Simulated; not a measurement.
# Band gap of Bi2Te2Pb4S5 (Unnamed) from density functionals to GW, part 2 of 2

Aim: the gap of Bi2Te2Pb4S5 (Unnamed) at several levels of theory on one structure, with the time that each takes.

Density functionals, hybrids and G0W0, plane waves, PAW. Known limits of the many-body steps: finite bands, screening cutoff and k mesh; no spin-orbit coupling in G0W0; band order with spin-orbit coupling not checked.

So far. Step 3 (r2SCAN on the 6×6×6 mesh): Over mesh and listed points the gap is 0.654 eV, direct, at k = Γ. r2SCAN against PBE: 0.654 − 0.407 = +0.247 eV. The runs also differ in plane-wave cutoff (420 eV and 500 eV), so how much of this comes from the functional alone is not known. Step 4 (HSE06 on the 4×4×4 mesh): Over mesh and listed points the gap is 0.817 eV, direct, at k = Γ. HSE06 against PBE: 0.817 − 0.407 = +0.410 eV.

### Step 5. G0W0@PBE, 4×4×4 mesh, 844 empty bands, screening to 100 eV, PAW set soft_1 files

G0W0 replaces the xc potential by a self-energy built once from the orbitals of the start. Levels are corrected in the window of bands that the input names, at points of the mesh.

This step: G0W0 on PBE, plane waves, PAW; PAW set soft_1.

Contents of input.yaml:

```yaml
crystal:
  lattice:
    - [2.12239, 1.2253624378, 23.81981]
    - [-2.12239, 1.2253624378, 23.81981]
    - [0.0, -2.4507248757, 23.81981]
  atoms:
    - { symbol: Bi, position: [0.54632, 0.54632, 0.54632] }
    - { symbol: Bi, position: [0.45368, 0.45368, 0.45368] }
    - { symbol: Te, position: [0.85456, 0.85456, 0.85456] }
    - { symbol: Te, position: [0.14544, 0.14544, 0.14544] }
    - { symbol: Pb, position: [0.92812, 0.92812, 0.92812] }
    - { symbol: Pb, position: [0.07188, 0.07188, 0.07188] }
    - { symbol: Pb, position: [0.3094, 0.3094, 0.3094] }
    - { symbol: Pb, position: [0.6906, 0.6906, 0.6906] }
    - { symbol: S, position: [0.23765, 0.23765, 0.23765] }
    - { symbol: S, position: [0.76235, 0.76235, 0.76235] }
    - { symbol: S, position: [0.61879, 0.61879, 0.61879] }
    - { symbol: S, position: [0.38121, 0.38121, 0.38121] }
    - { symbol: S, position: [0.0, 0.0, 0.0] }
kpoints:
  mp_grid: { grid: [4, 4, 4] }
hamiltonian:
  xc: pbe
  pseudopotentials: { kind: paw, paw: { folder: soft_1 } }
scf:
  occupations: { method: fixed }
gw:
  n_empty_bands: 844
  ecut_chi: 100.0
  qp_bands: [v4, c4]
  qp_kpoints: band_edges
  screening: { model: contour_deformation }
```

The run is started by

```
dft run input.yaml --threads 2 --pin off --max-ram 92160MiB --backend cuda --events-out ev --progress --plain --runs-dir out --devices 1 --max-vram 13GiB
```

Numbers of over 12 decimals in the logs are rounded to 6 here.

The program printed:

```text
GPUs: using 1 of 1 available (devices: 1).
[...]
GPU FFT provider: cuFFT
GPU libraries: cuBLAS 13.8.2, cuFFT 12.4.0, cuSOLVER 12.3.4
Crystal: 13 atoms, lattice volume = 371.689 Å³
Basis set: ecut = 420 eV, 7219 PW (Γ)
Bands: 89, of which v1, the nominal top of the filled ones, is band 74 counted from 1 (73 counted from 0)
Symmetry: 12 space group operations
[...]
k-points: 13 of 64
[...]
12    74      8.1411   -14.3120     0.0860   -13.9833  0.7625     7.8953     7.8985  root ?
    12    75      9.0055    -9.6017    -2.7644   -12.3231  0.7705     8.9627     8.9626  root
    12    76      9.1182   -10.1652    -2.8387   -13.0103  0.7513     9.1246     9.1246  root
    12    77      9.8986    -9.4415    -3.4398   -12.9287  0.7684     9.9458     9.9459  root
    12    78      9.9094    -9.6609    -3.2851   -13.0260  0.7721     9.9893     9.9894  root
[key lines of the parts left out:]
SCF converged after 11 iterations
Free energy (F): -90910.045630 eV
Fermi energy:    8.343034 eV
```

Wall time 12 min (1 × NVIDIA H100 80GB HBM3 (shared by 6 runs) with 2 threads of AMD EPYC 7R13 (Zen 3), shared host); peak memory 5.1 GiB.

Numbers from this step:

```
bands summed                                    : 918
RPA ε∞ on this mesh (eigenvalues)               : 17.14, 17.14, 21.42
plane waves in the screening matrix             : 831
G0W0 gap over the corrected points              : 0.6032 eV
k of the valence top                            : 0, 0, 0
k of the conduction bottom                      : 0, 0, 0
starting gap on the mesh                        : 0.4079 eV
Z at the valence top                            : 0.7748
Z at the conduction bottom                      : 0.8029
least direct G0W0 gap over the corrected points : 0.6032 eV
```

Over 10 of 13 irreducible mesh points the G0W0 gap is 0.603 eV, direct, at k = Γ. The PBE gap of this run on the mesh is 0.408 eV. The two states that bound the G0W0 gap lie that far apart at the start, so the correction of the gap is 0.603 − 0.408 = +0.195 eV. The program marks 32 of the 80 corrected levels as in doubt (Σc rises), neither edge state among them.

### Step 6. The ladder

Each gap is the least one over the points named; times are wall times on shared hosts, not benchmarks. A G0W0 time includes the run's own self-consistent start. Runs with listed points see these and the mesh alone, so an edge that moves elsewhere is missed.

```
   level   mesh       files, cutoff  bands summed, screening                            points  gap (eV)  valence top  conduction bottom  least direct gap (eV)    time
     PBE  6×6×6  soft_1 PAW, 420 eV                        -                     mesh and path     0.407            Γ                  Γ                  0.407    12 s
  r2SCAN  6×6×6  soft_1 PAW, 500 eV                        -            mesh and listed points     0.654            Γ                  Γ                  0.654    17 s
   HSE06  4×4×4  soft_1 PAW, 420 eV                        -            mesh and listed points     0.817            Γ                  Γ                  0.817   3 min
G0W0@PBE  4×4×4  soft_1 PAW, 420 eV              918, 100 eV  10 of 13 irreducible mesh points     0.603            Γ                  Γ                  0.603  12 min
```

### Step 7. Outcome

```
PBE, over mesh and path                         : 0.407 eV
r2SCAN, over mesh and listed points             : 0.654 eV
HSE06, over mesh and listed points              : 0.817 eV
G0W0@PBE, over 10 of 13 irreducible mesh points : 0.603 eV
known limits                                    : finite bands, screening cutoff and k mesh; no spin-orbit coupling in G0W0; band order with spin-orbit coupling not checked
```

The rows run from 0.407 eV (PBE) to 0.817 eV (HSE06). They differ in mesh, plane-wave cutoff and the points over which the gap was sought as well as in level, so only pairs that share these are like for like. G0W0@PBE moves the gap of its own start on the mesh by 0.603 − 0.408 = +0.195 eV, between the same two levels. Both edges that PBE shows over mesh and path lie at k points where levels were corrected. Levels at other points were not corrected, so a lower G0W0 gap elsewhere in the zone is not ruled out. For G0W0@PBE: no second run with other bands and screening cutoff is shown, so the distance to the basis limit is not known. For G0W0@PBE: the program marks 32 of the 80 corrected levels as in doubt (Σc rises), neither edge state among them. The G0W0 runs are scalar-relativistic; no run with spin-orbit coupling is shown, so its effect in this cell, which holds Bi, Pb and Te, is not known. With heavy atoms and a narrow start gap, spin-orbit coupling can change the order of the bands at the edges; the order was not checked, and the scalar-relativistic G0W0 gap may be a model value. No pair of G0W0 runs that differ in the mesh alone is shown (4×4×4 is a supercell whose nearest images lie 17 Å apart), so the error from the mesh is not known here. G0W0 is shown with one set of atomic data (soft_1 PAW), so the error from the files is not known here.

[Paths, hosts, dates, memory and timing lines, banners, echoed tables and standing remarks are left out of the program output.]

[Logs are printed without paths, hosts, clocks, repeated set-up lines and the standing remarks that a program may print on its own settings, such as how far it seeks lower states.]

[Runs of the session that timed out or met a known fault of the program may be left out.]

[Cells called generated may have been cut or substituted from an entry of the Crystallography Open Database or the Materials Project.]

[Hosts, paths, dates, database ids (printed as entryN), source tags and the programs' standing remarks are cut or masked in the printed files.]

[Where an RPA ε∞ is given, it is that of the G0W0 mesh and is not shown converged in it. Names of k-points follow the symmetry that the program found, which can be lower than the space group named. Band edges on a path are those of the sampled points; other points can move an edge, and change direct to indirect where valleys lie close.]

[Hybrid gaps are those of their k-mesh and are not shown converged in it.]
